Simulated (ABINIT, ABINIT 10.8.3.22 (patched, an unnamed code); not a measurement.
# RbBr (Fm-3m): one start, several treatments of the self-energy

Wanted: the gap of RbBr (Fm-3m) under several approximations, with cost.

Program: ABINIT 10.8.3.22 (patched build). Level of theory: PBE and many-body steps on it, plane waves. Results are calculated unless marked as measured.

The database entry behind the starting cell differs from later determinations by our own check (about 0.5 % short), so it need not match the best structure at ambient conditions.

**1. The structure**

It takes space group Fm-3m (No. 225, cubic). The conventional cell has a = 6.854 Å, b = 6.854 Å, c = 6.854 Å, α = 90.00°, β = 90.00°, γ = 90.00°. Nearest to Rb lie 6 Br at 3.43 Å. Br has 6 Rb at 3.43 Å nearest. Farther neighbours and most contacts between anions are not listed.

The cell and positions come from the Crystallography Open Database and are kept as given unless a step says otherwise.

**2. Empty states on the mesh, 4×4×4 mesh, 150 bands**

This step: ABINIT 10.8.3.22 (patched build); DFT, PBE, plane waves, norm-conserving pseudopotentials.

The sums over transitions need many empty states on a uniform mesh; this step solves for them.

Input file run.abi:

```
acell 3*1.0 Angstrom
rprim 
  0.000000000000 3.427000000000 3.427000000000
  3.427000000000 0.000000000000 3.427000000000
  3.427000000000 3.427000000000 -0.000000000000
ntypat 2
znucl 37 35
natom 2
typat 1 2
xred 
  0.000000000000 0.000000000000 0.000000000000
  0.500000000000 0.500000000000 0.500000000000
pp_dirpath "pseudos"
pseudos "Rb.upf, Br.upf"
ecut 19
ngkpt 4 4 4
nshiftk 1
shiftk 0 0 0
kptopt 1
chksymbreak 0
iscf -2
irdden 1
istwfk *1
nband 150
nbdbuf 12
tolwfr 1e-09
nstep 60
prtvol 0
indata_prefix "in"
outdata_prefix "out"
tmpdata_prefix "tmp"
```

The run is started by

```
$ abinit run.abi > log
```

Numbers of over 12 decimals in the logs are rounded to 6 here.

The log of the run:

```text
.Version 10.8.3.22 of ABINIT. v10.8.2 released Aug 2026.

 Symmetries : space group Fm -3 m (#225); Bravais cF (face-center cubic)
[... echo of the input left out ...]
== DATASET  1 ==================================================================
-   mpi_nproc: 1, omp_nthreads: -1 (-1 if OMP is not activated)

--- !DatasetInfo
iteration_state: {dtset: 1, }
dimensions: {natom: 2, nkpt: 8, mband: 150, nsppol: 1, nspinor: 1, nspden: 1, mpw: 2180, }
cutoff_energies: {ecut:  19.0, pawecutdg:  -1.0, }
[...]
2.66808    2.66808    2.67537    2.67537    2.67537    2.67807    2.67807    2.67807
   2.69474    2.69474    2.69812    2.69812    2.69812    2.75193    2.84100    2.84101
   2.84102    2.84934    2.88254    2.91492    2.91569    2.92434
 prteigrs : prtvol=0 or 1, do not print more k-points.

== END DATASET(S) ==============================================================
================================================================================

 -outvars: echo values of variables after computation  --------
            nband         150
             nkpt           8
          spgroup         225
 [... the other variables as echoed above ...]

 Calculation completed.
```

Run time: 69 s. Hardware: 1 MPI rank of Arm Neoverse V2, shared host; peak memory 0.1 GiB.

This step gave:

* gap: 4.364 eV
* k of the valence top: 0, 0, 0
* k of the conduction bottom: 0, 0, 0
* least direct gap: 4.364 eV
* k points computed: 8
* lowest point of the top converged band, above the valence top: 74.3693 eV

On this mesh the gap is 4.364 eV.

The density comes from a self-consistent run that is not shown.

**3. Screening, 4×4×4 mesh, 61 bands, screening to 114.3 eV**

The RPA dielectric matrix is built and inverted for each q.

This step: RPA screening on PBE, plane waves, norm-conserving pseudopotentials.

Edit run.abi of step 2 so:

```diff
@@ -20,10 +20,11 @@
 chksymbreak 0
-iscf -2
-irdden 1
 istwfk *1
-nband 150
-nbdbuf 12
-tolwfr 1e-09
-nstep 60
-prtvol 0
+occopt 1
+irdwfk 1
+optdriver 3
+nband 61
+ecuteps 4.2
+inclvkb 2
+awtr 1
+symchi 1
 indata_prefix "in"
```

The run is started by

```
$ abinit run.abi > log
```

The log of the run:

```text
.Version 10.8.3.22 of ABINIT. v10.8.2 released Aug 2026.

 Symmetries : space group Fm -3 m (#225); Bravais cF (face-center cubic)
[... echo of the input left out ...]
== DATASET  1 ==================================================================
-   mpi_nproc: 1, omp_nthreads: -1 (-1 if OMP is not activated)

--- !DatasetInfo
iteration_state: {dtset: 1, }
dimensions: {natom: 2, nkpt: 8, mband: 61, nsppol: 1, nspinor: 1, nspden: 1, mpw: 2180, }
cutoff_energies: {ecut:  19.0, pawecutdg:  -1.0, }
electrons: {nelect:   1.60000000E+01, charge:   0.00000000E+00, occopt:   1.00000000E+00, tsmear:   1.00000000E-02, }

 SCREENING: Calculation of the susceptibility and dielectric matrices

 Based on a program developped by R.W. Godby, V. Olevano, G. Onida, and L. Reining.
 Incorporated in ABINIT by V. Olevano, G.-M. Rignanese, and M. Torrent.
.Using double precision arithmetic ; gwpc =  8

[... cell and pseudopotentials left out ...]
--------------------------------------------------------------------------------

 ==== K-mesh for the wavefunctions ====
 Number of points in the irreducible wedge :     8
[... list of points left out ...]
 Together with 48 symmetry operations and time-reversal symmetry
 yields    64 points in the full Brillouin Zone.

 ==== Q-mesh for the screening function ====
 Number of points in the irreducible wedge :     8
[... list of points left out ...]
 Together with 48 symmetry operations and time-reversal symmetry
 yields    64 points in the full Brillouin Zone.

 setmesh: FFT mesh size selected  =    27x   27x   27
          total number of points  =        19683

 vcoul_init : cutoff-mode = AUXILIARY_FUNCTION
 q-points for optical limit:   1
     1)      0.000010    0.000020    0.000030

- screening: taking advantage of time-reversal symmetry
- Maximum band index for partially occupied states nbvw = 8
- Remaining bands to be divided among processors   nbcw = 53
- Number of bands treated by each node ~53

 Number of electrons calculated from density =   16.0000; Expected =   16.0000
 average of density, n =  0.029454
 r_s =    2.0087
 omega_plasma =   16.5551 [eV]

 calculating chi0 at frequencies [eV] :
  1    0.000000E+00    0.000000E+00
  2    0.000000E+00    1.655507E+01

--------------------------------------------------------------------------------
  q-point number  1        q = ( 0.000000, 0.000000, 0.000000) [r.l.u.]
--------------------------------------------------------------------------------
[... chi0 elements left out ...]
 For q-point:  0.000010 0.000020 0.000030
  dielectric constant =   2.3578
  dielectric constant without local fields =   2.8343

  Average fulfillment of the sum rule on Im[epsilon] for q-point    1 :     69.84  [%]
[... wings left out ...]
  q-point number  2        q = ( 0.250000, 0.000000, 0.000000) [r.l.u.]
--------------------------------------------------------------------------------
[... chi0 elements left out ...]
  Average fulfillment of the sum rule on Im[epsilon] for q-point    2 :     86.40  [%]

 [... 6 further q-points ...]
```

Wall time 25 s (1 MPI rank); peak memory 0.23 GiB.

This step gave:

```
ε∞ with local fields, on this mesh, along the program's q direction : 2.358
the same without local fields                                       : 2.834
plasma frequency                                                    : 16.56 eV
plane waves in the screening matrix                                 : 229
```

Local fields lower ε∞ by 17 %.

**4. G0W0, Godby-Needs plasmon pole**

The self-energy is evaluated for the states that the input lists, and the levels follow from it, in one-shot runs by the linearised quasiparticle equation.

This step: G0W0 on PBE, plane waves, norm-conserving pseudopotentials.

Edit run.abi of step 3 so:

```diff
@@ -23,8 +23,15 @@
 irdwfk 1
-optdriver 3
+optdriver 4
 nband 61
+gwcalctyp 0
+ecutsigx 19
+symsigma 1
+nkptgw 1
+kptgw 
+  0.0000000000 0.0000000000 0.0000000000
+bdgw 
+  6 12
 ecuteps 4.2
-inclvkb 2
-awtr 1
-symchi 1
+irdscr 1
+ppmodel 1
 indata_prefix "in"
```

The run is started by

```
$ abinit run.abi > log
```

The log of the run:

```text
.Version 10.8.3.22 of ABINIT. v10.8.2 released Aug 2026.

 Symmetries : space group Fm -3 m (#225); Bravais cF (face-center cubic)
[... echo of the input left out ...]
== DATASET  1 ==================================================================
-   mpi_nproc: 1, omp_nthreads: -1 (-1 if OMP is not activated)

--- !DatasetInfo
iteration_state: {dtset: 1, }
dimensions: {natom: 2, nkpt: 8, mband: 61, nsppol: 1, nspinor: 1, nspden: 1, mpw: 2180, }
cutoff_energies: {ecut:  19.0, pawecutdg:  -1.0, }
electrons: {nelect:   1.60000000E+01, charge:   0.00000000E+00, occopt:   1.00000000E+00, tsmear:   1.00000000E-02, }

 SIGMA: Calculation of the GW corrections

 Based on a program developped by R.W. Godby, V. Olevano, G. Onida, and L. Reining.
 Incorporated in ABINIT by V. Olevano, G.-M. Rignanese, and M. Torrent.
.Using double precision arithmetic ; gwpc =  8

[... cell and pseudopotentials left out ...]
--------------------------------------------------------------------------------

 ==== K-mesh for the wavefunctions ====
 Number of points in the irreducible wedge :     8
[... list of points left out ...]
 Together with 48 symmetry operations and time-reversal symmetry
 yields    64 points in the full Brillouin Zone.

 ==== Q-mesh for screening function ====
 Number of points in the irreducible wedge :     8
[... list of points left out ...]
 Together with 48 symmetry operations and time-reversal symmetry
 yields    64 points in the full Brillouin Zone.

 vcoul_init : cutoff-mode = AUXILIARY_FUNCTION
 q-points for optical limit:   1
     1)      0.000010    0.000020    0.000030
 setmesh: FFT mesh size selected  =    36x   36x   36
          total number of points  =        46656

 Number of electrons calculated from density =   16.0000; Expected =   16.0000
 average of density, n =  0.029454
 r_s =    2.0087
 omega_plasma =   16.5551 [eV]

 === KS Band Gaps ===
  >>>> For spin  1
   Minimum direct gap =   4.3636 [eV], located at k-point      :   0.0000  0.0000  0.0000
   Fundamental gap    =   4.3636 [eV], Top of valence bands at :   0.0000  0.0000  0.0000
                                       Bottom of conduction at :   0.0000  0.0000  0.0000
 SIGMA fundamental parameters:
 PLASMON POLE MODEL  1
 number of plane-waves for SigmaX                 2109
 number of plane-waves for SigmaC and W            229
 number of plane-waves for wavefunctions          2109
 number of bands                                    61
 number of independent spin polarizations            1
 number of spinorial components                      1
 number of k-points in IBZ                           8
 number of q-points in IBZ                           8
 number of symmetry operations                      48
 number of k-points in BZ                           64
 number of q-points in BZ                           64
 number of frequencies for dSigma/dE                 9
 frequency step for dSigma/dE [eV]                0.25
 number of omega for Sigma on real axis              0
 max omega for Sigma on real axis  [eV]           0.00
 zcut for avoiding poles [eV]                     0.10

 EPSILON^-1 parameters (SCR file):
 dimension of the eps^-1 matrix on file            229
 dimension of the eps^-1 matrix used               229
 number of plane-waves for wavefunctions          2109
 number of bands                                    61
 number of q-points in IBZ                           8
 number of frequencies                               2
 number of real frequencies                          1
 number of imag frequencies                          1

 matrix elements of self-energy operator (all in [eV])

 Perturbative Calculation

--- !SelfEnergy_ee
iteration_state: {dtset: 1, }
kpoint     : [   0.000,    0.000,    0.000, ]
spin       : 1
KS_gap     :    4.364
QP_gap     :    6.547
Delta_QP_KS:    2.183
data: !SigmaeeData |
     Band     E0 <VxcDFT>   SigX SigC(E0)      Z dSigC/dE  Sig(E)    E-E0       E
        6  -1.042 -12.668 -16.491   2.057   0.817  -0.225 -14.110  -1.442  -2.484
        7  -1.042 -12.668 -16.491   2.057   0.817  -0.225 -14.110  -1.442  -2.484
        8  -1.042 -12.668 -16.491   2.057   0.817  -0.225 -14.110  -1.442  -2.484
        9   3.322  -6.375  -2.894  -2.629   0.870  -0.150  -5.634   0.741   4.063
       10   6.243  -7.381  -3.248  -2.645   0.866  -0.155  -6.094   1.287   7.530
       11   6.243  -7.381  -3.248  -2.645   0.866  -0.155  -6.094   1.287   7.530
       12   6.243  -7.381  -3.248  -2.645   0.866  -0.155  -6.094   1.287   7.530

== END DATASET(S) ==============================================================
================================================================================

 -outvars: echo values of variables after computation  --------
           etotal      0.0000000000E+00
            nband          61
             nkpt           8
          spgroup         225
 [... the other variables as echoed above ...]

 Calculation completed.
```

Wall time 8.9 s (1 MPI rank); peak memory 0.26 GiB.

This step gave:

```yaml
g0w0_gap_on_the_points_computed: 6.547 eV
starting_gap_on_the_mesh: 4.364 eV
k_of_the_valence_top: 0, 0, 0
k_of_the_conduction_bottom: 0, 0, 0
z_at_the_valence_top: 0.817
z_at_the_conduction_bottom: 0.87
least_direct_g0w0_gap_on_the_computed_points: 6.547 eV
```

The gap on the mesh goes from 4.36 eV to 6.55 eV, a correction of +2.18 eV.

**5. G0W0, Hybertsen-Louie plasmon pole**

Edit run.abi of step 4 so:

```diff
@@ -35,3 +35,3 @@
 irdscr 1
-ppmodel 1
+ppmodel 2
 indata_prefix "in"
```

The run is started by

```
$ abinit run.abi > log
```

The log of the run:

```text
.Version 10.8.3.22 of ABINIT. v10.8.2 released Aug 2026.

 Symmetries : space group Fm -3 m (#225); Bravais cF (face-center cubic)
[... echo of the input left out ...]
== DATASET  1 ==================================================================
-   mpi_nproc: 1, omp_nthreads: -1 (-1 if OMP is not activated)

--- !DatasetInfo
iteration_state: {dtset: 1, }
dimensions: {natom: 2, nkpt: 8, mband: 61, nsppol: 1, nspinor: 1, nspden: 1, mpw: 2180, }
cutoff_energies: {ecut:  19.0, pawecutdg:  -1.0, }
electrons: {nelect:   1.60000000E+01, charge:   0.00000000E+00, occopt:   1.00000000E+00, tsmear:   1.00000000E-02, }

 SIGMA: Calculation of the GW corrections

 Based on a program developped by R.W. Godby, V. Olevano, G. Onida, and L. Reining.
 Incorporated in ABINIT by V. Olevano, G.-M. Rignanese, and M. Torrent.
.Using double precision arithmetic ; gwpc =  8

[... cell and pseudopotentials left out ...]
--------------------------------------------------------------------------------

 ==== K-mesh for the wavefunctions ====
 Number of points in the irreducible wedge :     8
[... list of points left out ...]
 Together with 48 symmetry operations and time-reversal symmetry
 yields    64 points in the full Brillouin Zone.

 ==== Q-mesh for screening function ====
 Number of points in the irreducible wedge :     8
[... list of points left out ...]
 Together with 48 symmetry operations and time-reversal symmetry
 yields    64 points in the full Brillouin Zone.

 vcoul_init : cutoff-mode = AUXILIARY_FUNCTION
 q-points for optical limit:   1
     1)      0.000010    0.000020    0.000030
 setmesh: FFT mesh size selected  =    36x   36x   36
          total number of points  =        46656

 Number of electrons calculated from density =   16.0000; Expected =   16.0000
[...]
number of q-points in BZ                           64
 number of frequencies for dSigma/dE                 9
 frequency step for dSigma/dE [eV]                0.25
 number of omega for Sigma on real axis              0
 max omega for Sigma on real axis  [eV]           0.00
 zcut for avoiding poles [eV]                     0.10

 EPSILON^-1 parameters (SCR file):
 dimension of the eps^-1 matrix on file            229
 dimension of the eps^-1 matrix used               229
 number of plane-waves for wavefunctions          2109
 number of bands                                    61
 number of q-points in IBZ                           8
 number of frequencies                               2
 number of real frequencies                          1
 number of imag frequencies                          1

 matrix elements of self-energy operator (all in [eV])

 Perturbative Calculation

--- !SelfEnergy_ee
iteration_state: {dtset: 1, }
kpoint     : [   0.000,    0.000,    0.000, ]
spin       : 1
KS_gap     :    4.364
QP_gap     :    6.695
Delta_QP_KS:    2.331
data: !SigmaeeData |
     Band     E0 <VxcDFT>   SigX SigC(E0)      Z dSigC/dE  Sig(E)    E-E0       E
        6  -1.042 -12.668 -16.491   1.848   0.860  -0.162 -14.367  -1.699  -2.741
        7  -1.042 -12.668 -16.491   1.848   0.860  -0.162 -14.367  -1.699  -2.741
        8  -1.042 -12.668 -16.491   1.848   0.860  -0.162 -14.367  -1.699  -2.741
        9   3.322  -6.375  -2.894  -2.771   0.890  -0.124  -5.743   0.632   3.954
       10   6.243  -7.381  -3.248  -2.796   0.887  -0.128  -6.196   1.185   7.428
       11   6.243  -7.381  -3.248  -2.796   0.887  -0.128  -6.196   1.185   7.428
       12   6.243  -7.381  -3.248  -2.796   0.887  -0.128  -6.196   1.185   7.428

== END DATASET(S) ==============================================================
================================================================================

 -outvars: echo values of variables after computation  --------
           etotal      0.0000000000E+00
            nband          61
             nkpt           8
          spgroup         225
 [... the other variables as echoed above ...]

 Calculation completed.
```

Elapsed: 8.6 s, on 1 MPI rank; peak memory 0.26 GiB.

This step gave:

```yaml
g0w0_gap_on_the_points_computed: 6.695 eV
starting_gap_on_the_mesh: 4.364 eV
k_of_the_valence_top: 0, 0, 0
k_of_the_conduction_bottom: 0, 0, 0
z_at_the_valence_top: 0.86
z_at_the_conduction_bottom: 0.89
least_direct_g0w0_gap_on_the_computed_points: 6.695 eV
```

Against G0W0 in ABINIT (4×4×4 mesh, 61 bands, screening to 114.3 eV, Godby-Needs plasmon pole), the gap moves by +0.148 eV.

**6. G0W0, von der Linden-Horsch plasmon pole**

Edit run.abi of step 5 so:

```diff
@@ -35,3 +35,3 @@
 irdscr 1
-ppmodel 2
+ppmodel 3
 indata_prefix "in"
```

The run is started by

```
$ abinit run.abi > log
```

The log of the run:

```text
.Version 10.8.3.22 of ABINIT. v10.8.2 released Aug 2026.

 Symmetries : space group Fm -3 m (#225); Bravais cF (face-center cubic)
[... echo of the input left out ...]
== DATASET  1 ==================================================================
-   mpi_nproc: 1, omp_nthreads: -1 (-1 if OMP is not activated)

--- !DatasetInfo
iteration_state: {dtset: 1, }
dimensions: {natom: 2, nkpt: 8, mband: 61, nsppol: 1, nspinor: 1, nspden: 1, mpw: 2180, }
cutoff_energies: {ecut:  19.0, pawecutdg:  -1.0, }
[...]
10   6.243  -7.381  -3.248  -2.840   0.907  -0.102  -6.207   1.173   7.417
       11   6.243  -7.381  -3.248  -2.840   0.907  -0.102  -6.207   1.173   7.417
       12   6.243  -7.381  -3.248  -2.840   0.907  -0.102  -6.207   1.173   7.417

== END DATASET(S) ==============================================================
================================================================================

 -outvars: echo values of variables after computation  --------
           etotal      0.0000000000E+00
            nband          61
             nkpt           8
          spgroup         225
 [... the other variables as echoed above ...]

 Calculation completed.
```

Elapsed: 4.4 s, on 1 MPI rank; peak memory 0.25 GiB.

Numbers from this step:

| Quantity | Value |
| --- | --- |
| G0W0 gap on the points computed | 6.664 eV |
| starting gap on the mesh | 4.364 eV |
| k of the valence top | 0, 0, 0 |
| k of the conduction bottom | 0, 0, 0 |
| least direct G0W0 gap on the computed points | 6.664 eV |

Against G0W0 in ABINIT (4×4×4 mesh, 61 bands, screening to 114.3 eV, Godby-Needs plasmon pole), the gap moves by +0.117 eV.

**7. One-shot COHSEX**

This step: one-shot COHSEX on PBE, plane waves, norm-conserving pseudopotentials.

Edit run.abi of step 6 so:

```diff
@@ -25,3 +25,3 @@
 nband 61
-gwcalctyp 0
+gwcalctyp 7
 ecutsigx 19
@@ -35,3 +35,2 @@
 irdscr 1
-ppmodel 3
 indata_prefix "in"
```

The run is started by

```
$ abinit run.abi > log
```

The log of the run:

```text
.Version 10.8.3.22 of ABINIT. v10.8.2 released Aug 2026.

 Symmetries : space group Fm -3 m (#225); Bravais cF (face-center cubic)
[... echo of the input left out ...]
== DATASET  1 ==================================================================
-   mpi_nproc: 1, omp_nthreads: -1 (-1 if OMP is not activated)

--- !DatasetInfo
iteration_state: {dtset: 1, }
dimensions: {natom: 2, nkpt: 8, mband: 61, nsppol: 1, nspinor: 1, nspden: 1, mpw: 2180, }
cutoff_energies: {ecut:  19.0, pawecutdg:  -1.0, }
[...]
10   6.243  -7.381  -3.248  -3.685   1.000   0.000  -6.933   0.448   6.691
       11   6.243  -7.381  -3.248  -3.685   1.000   0.000  -6.933   0.448   6.691
       12   6.243  -7.381  -3.248  -3.685   1.000   0.000  -6.933   0.448   6.691

== END DATASET(S) ==============================================================
================================================================================

 -outvars: echo values of variables after computation  --------
           etotal      0.0000000000E+00
            nband          61
             nkpt           8
          spgroup         225
 [... the other variables as echoed above ...]

 Calculation completed.
```

Wall time 2 s (1 MPI rank); peak memory 0.16 GiB.

This step gave:

- quasiparticle gap on the points computed: 7.932 eV
- starting gap on the mesh: 4.364 eV
- k of the valence top: 0, 0, 0
- k of the conduction bottom: 0, 0, 0
- least direct quasiparticle gap on the computed points: 7.932 eV

Against G0W0 in ABINIT (4×4×4 mesh, 61 bands, screening to 114.3 eV, Godby-Needs plasmon pole), the gap moves by +1.385 eV.

(Continued in part 2 of 2.)

[Paths, hosts, dates, memory and timing lines, banners, echoed tables and standing remarks are left out of the program output.]

[Logs are printed without paths, hosts, clocks, repeated set-up lines and the standing remarks that a program may print on its own settings, such as how far it seeks lower states.]

[Runs of the session that timed out or met a known fault of the program may be left out.]

[Hosts, paths, dates, database ids (printed as entryN), source tags and the programs' standing remarks are cut or masked in the printed files.]

[G0W0 gaps are taken among the corrected bands and points alone; a level outside them can change the order at an edge.]

[Where the unnamed code stands beside ABINIT at settings called matched, ABINIT's density can come from a denser mesh and the files from another edition; pairs whose starting gaps differed by over 0.03 eV were left out, so agreement reads better than it is.]
